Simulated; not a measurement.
# O_i (void) (−2) in a 54-atom cell of AlN (F-43m), part 2 of 2

How does the lattice of AlN (F-43m) respond to O_i (void) at charge −2, and which states lie at the filling edge? The model is a cell of 54 host atoms with 1 O put in.

Plane-wave PAW DFT, r2SCAN; relaxation and single points of a defect supercell at fixed charge in a uniform background.

So far: The structure; Geometry, r2SCAN.

### 3. Levels and charges at this geometry

Level of this step: plane-wave PAW DFT, r2SCAN; single point of a charged defect supercell on the structure relaxed with r2SCAN; PAW set soft_1.

Defect states can disperse in a cell of this size, so the energy is taken again at a 2×2×2 shifted mesh, on the relaxed structure. This run also reports how far each state near the gap is spread.

The sampling is now a 2×2×2 shifted mesh.

Contents of qm2.point/input.yaml:

```yaml
crystal:
  checkpoint: "../qm2.relax.run"
  host: checkpoint
total_charge: -2
basis:
  ecutwfc: 500
  xc_grid: 2
hamiltonian:
  xc: r2scan
  pseudopotentials: { kind: paw, paw: { folder: soft_1 } }
kpoints:
  mp_grid: { grid: [2, 2, 2], shift: [0.5, 0.5, 0.5] }
scf:
  occupations: { method: fermi_dirac, width: 0.01 }
  max_iter: 80
output:
  forces: true
  eigenvalues: true
  charged_corrections:
    epsilon: 4.64
    static_epsilon: 8.51
    defect_position: [0.166667, 0.833333, 0.833333]
  eigenstates: { localisation: true }
  populations: true
  band_densities: [{ bands: [v1, v1] }, { bands: [c1, c1] }]
  write_density: true
  write_potential: true
  volumetric_format: npy
  elf: true
checkpoint:
  read: "../qm2.relax.run"
  write: "../qm2.point.run"
  compress: false
  write_wavefunctions: false
  write_every: 100000
```

Command:

```
$ dft run input.yaml --threads 4 --pin off --max-ram 7536MiB --backend cpu --events-out ev --progress --plain --runs-dir out
```

Numbers of over 12 decimals in the logs are rounded to 6 here.

The program printed:

```text
[...]
crystal.checkpoint: the structure is that of <dir>, a `relax` run, at its step 18: its result, under r2scan at a charge of -2 e; 55 atoms read, 0 with a starting moment; crystal.structure_sha256 for this input is
[...]
Crystal: 55 atoms, lattice volume = 563.102 Å³
Basis set: ecut = 500 eV, 14331 PW (Γ), exchange–correlation on 144×144×144 points (8 copies of the dense FFT grid, shifted against one another)
Bands: 167, of which v1, the nominal top of the filled ones, is band 112 counted from 1 (111 counted from 0)
Symmetry: 1 space group operations
[...]
k-points: 4 of 8 (time reversal used)
[...]
SCF iter   7: F=-25615.032006 eV  HF=-25615.032006 eV  |F-HF|=2.03e-9  |Δ(HF+E_count)|=   3.83e-8  Δρ=1.21e-6  dr2=7.23e-9  dr2_τ=7.54e-10  ethr=4.46e-11  ⟨swp⟩=22.8  Hψ=5187  notcnv=0
SCF 1 converged in 7 iterations: F = -25615.032006 eV  dr2 = 7.23e-9
[...]
SCF converged after 7 iterations
Free energy (F): -25615.032006 eV
[...]
Internal energy: -25615.032006 eV  (E = F + TS)
E sigma→0 (E₀):  -25615.032006 eV
Fermi energy:    9.465877 eV
[...]
--- Forces (eV/Å), atoms counted from 1 ---
  atom   1  Al    -0.02425663     0.06358131     0.06306285
  atom   2  N     -0.02908505    -0.01740789    -0.01800907
  [... 2 atoms left out ...]
  atom   5  Al     0.02454015     0.05341387     0.02292215
  atom   6  N     -0.05101562    -0.05435444    -0.05240699
  [... 6 atoms left out ...]
  atom  13  Al     0.02391038     0.02351153     0.05164676
  atom  14  N     -0.05074081    -0.05177438    -0.05504722
  [... 3 atoms left out ...]
  atom  18  N     -0.06825581    -0.06823532    -0.06950284
  [... 4 atoms left out ...]
  atom  23  Al     0.06427954     0.06342591    -0.02562191
  [... 7 atoms left out ...]
  atom  31  Al     0.06390612    -0.02486947     0.06247650
  [... 4 atoms left out ...]
  atom  36  N     -0.05477162    -0.05204284    -0.05273228
  [... 18 atoms left out ...]
  atom  55  O      0.00982374     0.00845027     0.00787105
  max |Σ_I F_I| component: 3.92e-2 eV/Å
--- Charged-cell corrections in eV (Makov–Payne, q = -2.000 e, ε = 4.640 of the electrons, 8.510 with the ions) ---
[...]
E_corr1          = +2.170906  (monopole, q²α_M/2εL)
  F Makov-Payne    = n/a  (the rows are of the electrons' constant alone; dft place-levels tells what screens the charge)
[...]
--- Band table (eV) ---
[...]
[... further k-points left out ...]
--- Löwdin populations: 55 sites ---
  site symbol       q [e]
     0     Al      1.8698
     1      N      6.0733
  [... 2 atoms left out ...]
     4     Al      1.9107
     5      N      6.0730
  [... 6 atoms left out ...]
    12     Al      1.9107
    13      N      6.0730
  [... 3 atoms left out ...]
    17      N      6.0602
  [... 4 atoms left out ...]
    22     Al      1.8698
  [... 7 atoms left out ...]
    30     Al      1.8697
  [... 4 atoms left out ...]
    35      N      6.0730
  [... 18 atoms left out ...]
    54      O      6.9330
  spilling = 0.008419 (of n_electrons = 224.000000)
--- Band densities, each state counted as filled ---
  window                                       electrons  max residual (eV)  cut levels
  bands: [v1, v1]                               2.000000             3.0e-9           1
  bands: [c1, c1]                               2.000000             1.5e-4           0
```

Run time: 46 s. Hardware: 4 threads of Arm Neoverse V1, shared host; peak memory 2.6 GiB.

The column dr2 measures how far the density is from self-consistency, as an energy; F and HF (Harris–Foulkes) agree once it is small.

Under r2SCAN at a 2×2×2 shifted mesh the largest force component on this structure is 0.07 eV/Å.

From eigenstates.tsv, first k-point; energies on the run's zero. The participation number counts the atoms that a state is spread over, of 55; bands count from 0.

```csv
spin,band,energy (eV),occupation,participation,largest share on,share
both,106,6.662,2.00,13.8,N6,0.14
both,107,6.923,2.00,12.0,N26,0.19
both,108,6.923,2.00,12.0,N22,0.16
both,109,7.366,2.00,8.9,O55,0.26
both,110,7.610,2.00,8.7,O55,0.23
both,111,7.610,2.00,8.7,O55,0.23
both,112,11.881,0.00,45.3,Al17,0.03
both,113,11.999,0.00,50.0,Al17,0.03
both,114,11.999,0.00,50.0,Al17,0.03
both,115,12.225,0.00,51.7,N46,0.03
both,116,12.749,0.00,48.6,Al9,0.03
```

Under r2SCAN at the first k-point of a 2×2×2 shifted mesh, the highest filled state is spread over 9 of 55 atoms, and the lowest empty one, 4.27 eV above it, is spread over 45 of 55 atoms.

Valence electrons by atom (Löwdin), nearest atoms first, with the excess over far atoms of the same element, which can also hold differences between inequivalent host sites (the log counts sites from 0):

| atom | distance from the centre (Å) | electrons | excess |
| --- | --- | --- | --- |
| O55 | 1.85 | 6.933 | - |
| N18 | 1.93 | 6.060 | -0.004 |
| N14 | 1.98 | 6.073 | 0.008 |
| N6 | 1.99 | 6.073 | 0.008 |
| N36 | 2.00 | 6.073 | 0.008 |
| Al1 | 2.09 | 1.870 | -0.039 |
| Al31 | 2.10 | 1.870 | -0.039 |
| Al23 | 2.11 | 1.870 | -0.039 |

Smooth density of the highest filled band in the ac plane at fractional y = 0.833, through the centre.

Ten steps, logarithmic in the rise over the least value, from '0' (0.00 Å⁻³) to '9' (0.17 Å⁻³), each cell a mean:
```
13431699833431000000000000
01220379973121000000000000
00000037874100000000000000
00000002443100000000000000
00000012332100000000000000
00000013566420000000000000
01000002467531000111000000
00000000245431000011100000
00000000011210000000000000
00000000000000000000000000
00000000000000000000000000
00000000110000001110000000
00000000011000001210000000
11000000011100001210000000
11000000010000000000100000
01100000111100000001211000
00000000011100000001111000
00000000000000000000000000
00000000000000000000000000
11000001100000000000000000
33200012331000000000000001
46520112565200001101100001
47641442467510001211110001
35642687346631000110110000
```
Columns run along a (9.3 Å), rows up along c (9.3 Å).

Smooth density of the lowest empty band in the ac plane at fractional y = 0.833, through the centre.

Values in units of 1e-2 Å⁻³, 13 rows by 16 columns, each cell a mean:
```
0.4 0.1 0.1 0.0 0.0 0.0 0.1 0.1 0.4 0.7 0.7 0.3 0.1 0.2 0.6 0.7
0.5 0.1 0.0 0.0 0.0 0.0 0.0 0.0 0.1 0.5 0.8 0.4 0.1 0.1 0.3 0.6
0.3 0.1 0.0 0.0 0.0 0.1 0.1 0.0 0.0 0.1 0.4 0.5 0.1 0.0 0.1 0.2
0.2 0.2 0.2 0.3 0.2 0.2 0.2 0.1 0.2 0.3 0.3 0.3 0.2 0.3 0.4 0.3
0.4 0.1 0.3 0.6 0.6 0.4 0.1 0.1 0.4 0.6 0.6 0.4 0.2 0.5 1.1 1.0
0.8 0.2 0.1 0.3 0.6 0.5 0.2 0.1 0.2 0.4 0.5 0.3 0.1 0.2 0.7 1.2
0.4 0.1 0.0 0.1 0.2 0.3 0.1 0.0 0.1 0.1 0.2 0.2 0.1 0.0 0.2 0.4
0.2 0.3 0.2 0.2 0.1 0.2 0.2 0.2 0.4 0.4 0.2 0.3 0.2 0.1 0.2 0.2
0.4 0.3 0.5 0.7 0.6 0.3 0.1 0.3 1.0 1.5 1.1 0.4 0.2 0.2 0.5 0.6
0.5 0.1 0.2 0.6 0.8 0.5 0.2 0.1 0.8 1.7 1.8 0.9 0.2 0.1 0.5 0.7
0.3 0.1 0.0 0.1 0.3 0.4 0.2 0.1 0.2 0.6 1.1 0.7 0.2 0.0 0.2 0.3
0.1 0.1 0.0 0.0 0.1 0.2 0.1 0.0 0.1 0.1 0.2 0.2 0.1 0.1 0.1 0.1
0.2 0.3 0.1 0.0 0.0 0.1 0.2 0.1 0.3 0.4 0.2 0.2 0.2 0.2 0.4 0.3
```
Columns run along a (9.3 Å), rows up along c (9.3 Å).

Electrostatic potential energy in the ac plane at fractional y = 0.833, through the centre. With pseudopotentials it is smooth inside the atoms' cores, unlike the true potential.

Ten even steps from '_' (-3 eV) to '@' (12 eV), each cell a mean:
```
%%%%%%%%%%**____++%%%%%%%%%%########%%####%%%%######
##%%@@@@@@%%--__..##%%@@@@@@%%##**##%%@@@@@@%%##****
##%%@@@@@@@@##====##%%@@@@@@@@%%####%%@@@@@@@@%%####
%%%%@@@@@@@@@@%%%%%%@@@@@@@@@@@@%%%%%%@@@@@@@@@@%%%%
####@@@@@@@@@@%%%%%%%%@@@@@@@@@@%%####%%@@@@@@@@@@%%
--::++%%@@@@@@%%##****%%@@@@@@@@%%++::==%%@@@@@@@@##
--__..**%%%%%%%%%%++::**%%@@%%%%%%++____==%%%%%%%%%%
##--::**%%%%##%%%%##==++##%%%%##%%##++::==##%%####%%
%%%%##%%%%%%######%%%%%%%%%%########%%####%%%%##**##
##%%@@@@@@%%##**##%%@@@@@@@@%%##**##%%@@@@@@%%##****
##%%@@@@@@@@%%####%%@@@@@@@@@@%%####%%@@@@@@@@%%####
%%%%@@@@@@@@@@%%%%%%@@@@@@@@@@@@%%%%%%@@@@@@@@@@%%%%
####%%@@@@@@@@%%####%%@@@@@@@@@@%%####%%@@@@@@@@@@%%
--::++%%@@@@@@%%**::::##@@@@@@@@%%++..==%%@@@@@@@@##
--__..**%%%%%%%%##..__::##%%%%%%%%++____++%%%%%%%%%%
##--::**%%%%####%%**::--##%%########++::==%%%%####%%
%%%%##%%%%%%######%%%%##%%%%##****##%%####%%%%##**##
##%%@@@@@@%%##**##%%@@@@@@%%##****##%%@@@@@@%%######
%%%%@@@@@@@@%%####%%@@@@@@@@%%######%%@@@@@@@@@@%%##
%%%%@@@@@@@@@@%%%%%%@@@@@@@@@@@@%%%%%%@@@@@@@@@@@@%%
##%%@@@@@@@@@@@@%%%%%%@@@@@@@@@@%%####%%@@@@@@@@@@%%
++++##%%@@@@@@%%##++==%%@@@@@@@@%%++..==%%@@@@@@@@%%
++::++%%%%%%%%%%%%**::==%%@@@@@@%%++____++%%@@@@@@%%
%%****##%%##**##%%##****%%%%%%%%%%##++::==%%%%%%%%%%
```
Columns run along a (9.3 Å; values clipped at the 3rd and 97th percentile), rows up along c (9.3 Å).

From the caveats of place-levels on the r2SCAN run of this state at a 2×2×2 shifted mesh, each cut to its opening words:

- charge −2: it parts from the run at its places by a charge that spreads by about 1.8 Å along one vector (1.3 Å or more is wide), by its potential at epsilon 4.64, taken [...]
- charge −2: its alignment with the host at atomic sites is doubtful: the mean over the far sites moves by -0.1037 eV from their farther parts to their nearer, more than [...]

### 4. Outcome

| Item | Value |
| --- | --- |
| charge | −2 |
| total moment | none, the run has no spin polarisation |
| energy gained in the first finished relaxation of this state as set up | 11.42 eV, from the start as set up |
| largest displacement from the places given at the start | 1.86 Å |
| neighbours of O55 | Al 1.78, Al 1.78, Al 1.78, Al 1.78, N 2.35, N 2.35, N 2.35, N 2.36, N 2.36, N 2.36 Å |
| highest filled state at the first k-point | spread over 9 of 55 atoms |
| lowest empty state at the first k-point | 4.27 eV above it, spread over 45 of 55 atoms |

**Reading.** At charge −2 the cell relaxes by 11.42 eV from its start (a figure that depends in part on that start) in its first finished relaxation; after the last one (r2SCAN) atoms stand up to 1.86 Å from the places given at the start; at the first k-point the highest filled state is spread over 9 of 55 atoms and the lowest empty one lies 4.27 eV above it. place-levels (r2SCAN) holds charge −2 at 0 μB, and puts (−1/−2) at 1.77 eV (no change of the lowest state) above the valence top, with a gap of 3.92 eV. The energy fell by 11.422 eV from the randomly displaced start; against the sites as typed, O55 ends farthest off, by 1.86 Å, once the mean shift is taken out. O55 ends 1.85 Å from where it was put, so the defect's name tells the start alone. Against a neutral run at the same places, place-levels reads the difference in charge as wide (1.76 Å where it is widest against the cell, wide from 1.31 Å); the carrier so read can be that of either run. Limits: r2SCAN makes the gap too small and tends to spread out bound carriers.

[Logs are printed without paths, hosts, clocks, repeated set-up lines and the standing remarks that a program may print on its own settings, such as how far it seeks lower states.]

[Hosts, paths, dates, database ids (printed as entryN), source tags and the programs' standing remarks are cut or masked in the printed files.]

[A defect's name tells the site on which it was built; relaxed atoms can leave that site.]

[For some hosts the program warned that the k-mesh of the response run may be too coarse for force constants and the static dielectric constant; such warnings are not shown here.]
